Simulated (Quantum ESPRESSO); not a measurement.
**Magnetic state of Ba2FeReO6 from several starts**

Wanted: the moments of Ba2FeReO6 and the energy of each order that was tried.

Program: Quantum ESPRESSO 7.5. Level of theory: LDA with U = 4.5 eV on Fe d and U = 1.5 eV on Re d (ortho-atomic projectors); plane waves with GBRV 1.5 LDA potentials, no spin-orbit coupling. Results are calculated unless marked as measured.

## Step 1: Starting point

Symmetry: Fm-3m, No. 225, cubic system. The conventional cell has a = 8.159 Å, b = 8.159 Å, c = 8.159 Å, α = 90.00°, β = 90.00°, γ = 90.00°. Ba has 12 O at 2.89 Å nearest. Fe has 6 O at 2.10 Å nearest. Nearest to Re lie 6 O at 1.98 Å. Nearest to O lie 1 Re at 1.98 Å and 1 Fe at 2.10 Å and 4 Ba at 2.89 Å. Farther neighbours and most contacts between anions are not listed.

The cell comes from Materials Project 2023-11-01, a database of computed structures, and need not be the stable phase.

## Step 2: Run 1 (ferro ++)

The signs are those of the starting moments on the seeded atoms, the atoms that are given a moment.

Input file pw.in:

```
&CONTROL
  calculation = 'scf'
  prefix = 'pwscf'
  outdir = './tmp'
  pseudo_dir = './pseudo'
  disk_io = 'nowf'
/
&SYSTEM
  ibrav = 0
  celldm(1) = 8
  nat = 10
  ntyp = 4
  ecutwfc = 40
  ecutrho = 280
  nbnd = 60
  occupations = 'smearing'
  smearing = 'fd'
  degauss = 0.00367493
  nspin = 2
  starting_magnetization(1) = 0
  starting_magnetization(2) = 0.25
  starting_magnetization(3) = 0.1333
  starting_magnetization(4) = 0
/
&ELECTRONS
  conv_thr = 2d-08
  electron_maxstep = 150
  mixing_beta = 0.3
/
ATOMIC_SPECIES
Ba    137.3270 ba_lda_v1.uspp.F.UPF
Fe     55.8450 fe_lda_v1.5.uspp.F.UPF
Re    186.2070 re_lda_v1.2.uspp.F.UPF
O      15.9990 o_lda_v1.2.uspp.F.UPF
CELL_PARAMETERS alat
   0.0000000000000    0.9636826395402    0.9636826395402
   0.9636826395402    0.0000000000000    0.9636826395402
   0.9636826395402    0.9636826395402    0.0000000000000
ATOMIC_POSITIONS crystal
Ba      0.2500000000    0.2500000000    0.2500000000
Ba      0.7500000000    0.7500000000    0.7500000000
Fe      0.0000000000    0.0000000000    0.0000000000
Re      0.5000000000    0.5000000000    0.5000000000
O       0.7431390000    0.2568610000    0.7431390000
O       0.2568610000    0.7431390000    0.2568610000
O       0.2568610000    0.7431390000    0.7431390000
O       0.2568610000    0.2568610000    0.7431390000
O       0.7431390000    0.2568610000    0.2568610000
O       0.7431390000    0.7431390000    0.2568610000
K_POINTS automatic
4 4 4 0 0 0
HUBBARD {ortho-atomic}
U Fe-3d 4.5000
U Re-5d 1.5000
```

Command:

```bash
OMP_NUM_THREADS=1 mpirun -n 4 pw.x -nk 4 -in pw.in > pw.out
```

What it wrote:

```text
Program PWSCF v.7.5 starts
     [... lines left out ...]
     number of atoms/cell      =           10
     [... lines left out ...]
     number of electrons       =        87.00
     number of Kohn-Sham states=           60
     kinetic-energy cutoff     =      40.0000  Ry
     charge density cutoff     =     280.0000  Ry
     scf convergence threshold =      2.0E-08
     [... lines left out ...]
     48 Sym. Ops., with inversion, found
     [... lines left out ...]
     number of k points=     8  Fermi-Dirac smearing, width (Ry)=  0.0037
     [... lines left out ...]
     iteration #150     ecut=    40.00 Ry     beta= 0.30
     [... lines left out ...]
     estimated scf accuracy    <       0.12044822 Ry
     total magnetization       =     3.00 Bohr mag/cell
     absolute magnetization    =     6.09 Bohr mag/cell
     [... lines left out ...]
     convergence NOT achieved after 150 iterations: stopping
   JOB DONE.
[key lines of the parts left out:]
total energy              =    -775.91233457 Ry
```

Elapsed: 8 min, on 4 MPI ranks of Intel Xeon Platinum 8488C (Sapphire Rapids), shared host; peak memory 1.3 GiB.

Residual by cycle:

cycle, log10 residual and a bar from the least value:
```
        1        1.9 ##############################
       15       -0.6 ######
       28       -0.5 #######
       42       -0.3 #########
       55       -0.2 ##########
       69       -0.2 #########
       82       -0.1 ###########
       96       -0.2 ##########
      109        0.0 ###########
      123       -1.2 
      136       -0.4 ########
      150        0.2 ##############
```

No converged result was reached; the numbers in the log don't describe the system.

After 150 cycles the residual stands at 1.6, against 2.7 at cycle 76 and a least value of 0.037. The cap of 150 cycles in the input ended the loop.

## Step 3: Run 2, typed as ferri +−

Changes to pw.in since step 2:

```diff
@@ -14,3 +14,3 @@
   ecutrho = 280
-  nbnd = 60
+  nbnd = 58
   occupations = 'smearing'
@@ -21,3 +21,3 @@
   starting_magnetization(2) = 0.25
-  starting_magnetization(3) = 0.1333
+  starting_magnetization(3) = -0.1333
   starting_magnetization(4) = 0
```

What it wrote:

```text
[banner, memory and clock lines left out]
Program PWSCF v.7.5 starts

     Message from routine setup:
     using ibrav=0 with symmetry is DISCOURAGED, use correct ibrav instead

     bravais-lattice index     =            0
     lattice parameter (alat)  =       8.0000  a.u.
     unit-cell volume          =     916.4358 (a.u.)^3
     number of atoms/cell      =           10
     number of atomic types    =            4
     number of electrons       =        87.00
     number of Kohn-Sham states=           58
     kinetic-energy cutoff     =      40.0000  Ry
     charge density cutoff     =     280.0000  Ry
     scf convergence threshold =      2.0E-08
     mixing beta               =       0.3000
     number of iterations used =            8  plain     mixing
     Exchange-correlation= SLA  PZ   NOGX NOGC
                           (   1   1   0   0   0   0   0)
     Hubbard projectors: ortho-atomic
     Hubbard parameters of DFT+U (Dudarev formulation) in eV:
     U(Fe-3d) =  4.5000
     U(Re-5d) =  1.5000

     Internal variables: lda_plus_u =T, lda_plus_u_kind = 0

     Internal variables: orbital_resolved =F, hub_pot_fix =F, apply_U = F

     celldm(1)=   8.000000  celldm(2)=   0.000000  celldm(3)=   0.000000
     celldm(4)=   0.000000  celldm(5)=   0.000000  celldm(6)=   0.000000

     crystal axes: (cart. coord. in units of alat)
               a(1) = (   0.000000   0.963683   0.963683 )
               a(2) = (   0.963683   0.000000   0.963683 )
               a(3) = (   0.963683   0.963683   0.000000 )

     reciprocal axes: (cart. coord. in units 2 pi/alat)
               b(1) = ( -0.518843  0.518843  0.518843 )
               b(2) = (  0.518843 -0.518843  0.518843 )
               b(3) = (  0.518843  0.518843 -0.518843 )

     PseudoPot. # 1 for Ba read from file:
     ba_lda_v1.uspp.F.UPF
     Pseudo is Ultrasoft + core correction, Zval = 10.0

     PseudoPot. # 2 for Fe read from file:
     fe_lda_v1.5.uspp.F.UPF
     Pseudo is Ultrasoft + core correction, Zval = 16.0

     PseudoPot. # 3 for Re read from file:
     re_lda_v1.2.uspp.F.UPF
     Pseudo is Ultrasoft + core correction, Zval = 15.0

     PseudoPot. # 4 for O  read from file:
     o_lda_v1.2.uspp.F.UPF
     Pseudo is Ultrasoft + core correction, Zval =  6.0

     atomic species   valence    mass     pseudopotential
     Ba               10.00   137.32700     Ba( 1.00)
     Fe               16.00    55.84500     Fe( 1.00)
     Re               15.00   186.20700     Re( 1.00)
     O                 6.00    15.99900     O ( 1.00)

     Starting magnetic structure
     atomic species   magnetization
     Ba              0.000
     Fe              0.250
     Re             -0.133
     O               0.000

     48 Sym. Ops., with inversion, found

   Cartesian axes

     site n.     atom                  positions (alat units)
         1        Ba     tau(   1) = (   0.4818413   0.4818413   0.4818413  )
         2        Ba     tau(   2) = (   1.4455240   1.4455240   1.4455240  )
         3        Fe     tau(   3) = (   0.0000000   0.0000000   0.0000000  )
         4        Re     tau(   4) = (   0.9636826   0.9636826   0.9636826  )
         5        O      tau(   5) = (   0.9636826   1.4323003   0.9636826  )
         6        O      tau(   6) = (   0.9636826   0.4950650   0.9636826  )
         7        O      tau(   7) = (   1.4323003   0.9636826   0.9636826  )
         8        O      tau(   8) = (   0.9636826   0.9636826   0.4950650  )
         9        O      tau(   9) = (   0.4950650   0.9636826   0.9636826  )
        10        O      tau(  10) = (   0.9636826   0.9636826   1.4323003  )

     number of k points=     8  Fermi-Dirac smearing, width (Ry)=  0.0037
                       cart. coord. in units 2pi/alat
        k(    1) = (   0.0000000   0.0000000   0.0000000), wk =   0.0156250
        k(    2) = (   0.1297108   0.1297108  -0.1297108), wk =   0.1250000
        k(    3) = (  -0.2594215  -0.2594215   0.2594215), wk =   0.0625000
        k(    4) = (   0.2594215   0.0000000   0.0000000), wk =   0.0937500
        k(    5) = (  -0.1297108  -0.3891323   0.3891323), wk =   0.3750000
        k(    6) = (   0.0000000  -0.2594215   0.2594215), wk =   0.1875000
        k(    7) = (  -0.5188430   0.0000000   0.0000000), wk =   0.0468750
        k(    8) = (  -0.5188430   0.2594215   0.0000000), wk =   0.0937500

     Dense  grid:    72377 G-vectors     FFT dimensions: (  60,  60,  60)

     Smooth grid:    31139 G-vectors     FFT dimensions: (  45,  45,  45)

     Check: negative core charge=   -0.000011
     Generating pointlists ...
     new r_m :   0.2811 (alat units)  2.2491 (a.u.) for type    1
     new r_m :   0.2042 (alat units)  1.6337 (a.u.) for type    2
     new r_m :   0.1933 (alat units)  1.5464 (a.u.) for type    3
     new r_m :   0.1933 (alat units)  1.5464 (a.u.) for type    4

     Initial potential from superposition of free atoms

     starting charge      85.4745, renormalised to      87.0000

     negative rho (up, down):  1.571E-01 1.750E-01

     STARTING HUBBARD OCCUPATIONS:

     =================== HUBBARD OCCUPATIONS ===================
     ------------------------ ATOM    3 ------------------------
     Tr[ns(  3)] (up, down, total) =   5.00000  0.00000  5.00000
     Atomic magnetic moment for atom   3 =   5.00000
     [... lines left out ...]
     ------------------------ ATOM    4 ------------------------
     Tr[ns(  4)] (up, down, total) =   0.00000  4.50000  4.50000
     Atomic magnetic moment for atom   4 =  -4.50000
     [... lines left out ...]
     Number of occupied Hubbard levels =    9.5000

     Atomic wfc used for Hubbard projectors are orthogonalized

     Starting wfcs are   76 randomized atomic wfcs

     Self-consistent Calculation

     iteration #  1     ecut=    40.00 Ry     beta= 0.30
     Davidson diagonalization with overlap
     ethr =  1.00E-02,  avg # of iterations =  2.0

     =================== HUBBARD OCCUPATIONS ===================
     ------------------------ ATOM    3 ------------------------
     Tr[ns(  3)] (up, down, total) =   4.97271  2.03011  7.00282
     Atomic magnetic moment for atom   3 =   2.94259
     [... lines left out ...]
     ------------------------ ATOM    4 ------------------------
     Tr[ns(  4)] (up, down, total) =   0.86431  1.30299  2.16729
     Atomic magnetic moment for atom   4 =  -0.43868
     [... lines left out ...]
     Number of occupied Hubbard levels =    9.1701

     negative rho (up, down):  1.641E-01 1.755E-01

     total energy              =    -774.42597544 Ry
     estimated scf accuracy    <       5.21044039 Ry

     total magnetization       =     3.00 Bohr mag/cell
     absolute magnetization    =     3.87 Bohr mag/cell

     iteration #  2     ecut=    40.00 Ry     beta= 0.30
     Davidson diagonalization with overlap
     ethr =  5.99E-03,  avg # of iterations =  2.9

     negative rho (up, down):  1.612E-01 1.709E-01

     total energy              =    -773.81931845 Ry
     estimated scf accuracy    <      17.29477349 Ry

     total magnetization       =     1.00 Bohr mag/cell
     absolute magnetization    =     2.97 Bohr mag/cell

     [... further iterations left out ...]

     iteration # 15     ecut=    40.00 Ry     beta= 0.30
     Davidson diagonalization with overlap
     ethr =  9.67E-11,  avg # of iterations =  2.6

     negative rho (up, down):  1.722E-01 1.513E-01

     total energy              =    -775.91097359 Ry
     estimated scf accuracy    <       0.00000046 Ry

     total magnetization       =     3.00 Bohr mag/cell
     absolute magnetization    =     5.58 Bohr mag/cell

     iteration # 16     ecut=    40.00 Ry     beta= 0.30
     Davidson diagonalization with overlap
     ethr =  9.67E-11,  avg # of iterations =  1.9

     negative rho (up, down):  1.722E-01 1.513E-01

     Magnetic moment per site  (integrated on atomic sphere of radius R)
     atom   1 (R=0.281)  charge=  6.9613  magn= -0.0094
     atom   2 (R=0.281)  charge=  6.9613  magn= -0.0094
     atom   3 (R=0.204)  charge= 13.2405  magn=  3.8191
     atom   4 (R=0.193)  charge=  9.5343  magn= -0.6905
     atom   5 (R=0.193)  charge=  5.4110  magn=  0.0335
     atom   6 (R=0.193)  charge=  5.4110  magn=  0.0335
     atom   7 (R=0.193)  charge=  5.4110  magn=  0.0335
     atom   8 (R=0.193)  charge=  5.4110  magn=  0.0335
     atom   9 (R=0.193)  charge=  5.4110  magn=  0.0335
     atom  10 (R=0.193)  charge=  5.4110  magn=  0.0335

     End of self-consistent calculation

     =================== HUBBARD OCCUPATIONS ===================
     ------------------------ ATOM    3 ------------------------
     Tr[ns(  3)] (up, down, total) =   4.96224  0.90736  5.86960
     Atomic magnetic moment for atom   3 =   4.05487
     [... lines left out ...]
     ------------------------ ATOM    4 ------------------------
     Tr[ns(  4)] (up, down, total) =   1.79872  2.98690  4.78562
     Atomic magnetic moment for atom   4 =  -1.18817
     [... lines left out ...]
     Number of occupied Hubbard levels =   10.6552

     [... lines left out ...]
     the Fermi energy is    12.0883 ev

!    total energy              =    -775.91097361 Ry
     estimated scf accuracy    <       0.00000001 Ry
     smearing contrib. (-TS)   =      -0.00109159 Ry
     internal energy E=F+TS    =    -775.90988202 Ry

     The total energy is F=E-TS. E is the sum of the following terms:
     one-electron contribution =    -299.54923459 Ry
     hartree contribution      =     198.36561046 Ry
     xc contribution           =    -179.79818532 Ry
     ewald contribution        =    -495.17863053 Ry
     Hubbard energy            =       0.25055795 Ry

     total magnetization       =     3.00 Bohr mag/cell
     absolute magnetization    =     5.58 Bohr mag/cell

     convergence has been achieved in  16 iterations
```

Elapsed: 61 s, on 4 MPI ranks; peak memory 1.3 GiB; 4 min of CPU time.

Spin moment in the atom's sphere by atom:

```csv
atom,spin moment in the atom's sphere (μB)
Ba1,-0.01
Ba2,-0.01
Fe3,3.82
Re4,-0.69
O5,0.03
O6,0.03
O7,0.03
O8,0.03
O9,0.03
O10,0.03
```

This step gave:

```yaml
smearing_term_ts: 0.01485 eV
magnetization: 3 μB
absolute_magnetization: 5.58 μB
final_state: ferrimagnetic
```

## Step 4: Occupations of the corrected shells in the lowest state

Occupations of the Hubbard shells:

```csv
block,type,shell,spin,electrons,occupation numbers
3,Fe,3d,up,4.962,0.992 0.992 0.992 0.993 0.993
3,Fe,3d,down,0.9074,0.140 0.140 0.209 0.209 0.209
4,Re,5d,up,1.799,0.330 0.330 0.330 0.404 0.404
4,Re,5d,down,2.987,0.403 0.403 0.727 0.727 0.727
```

## Step 5: What came out

| Item | Value |
| --- | --- |
| lowest state found | ferrimagnetic (from ferri +-) |
| largest site moment | 3.82 μB |

In words: This is the lowest of 1 collinear or spinless starts, no proof of the ground state. 1 further start did not converge. The smearing term is large for its width, so states at the Fermi level are partly filled: at this level the cell is a metal or has a gap of a few widths at most. Degenerate orbitals of a corrected shell are partly filled. Whether a state of lower symmetry lies under this one was not tested; under a U it often does.

[Logs and program files are shortened in this print: banners, set-up blocks, solver, clock and traceback lines can be left out without a mark of their own.]

[Logs are printed without paths, hosts, clocks, repeated set-up lines and the standing remarks that a program may print on its own settings, such as how far it seeks lower states.]

[Hosts, paths, dates, database ids (printed as entryN), source tags and the programs' standing remarks are cut or masked in the printed files.]

[Where a cell is said to come from a database of computed structures, the database is the Materials Project.]
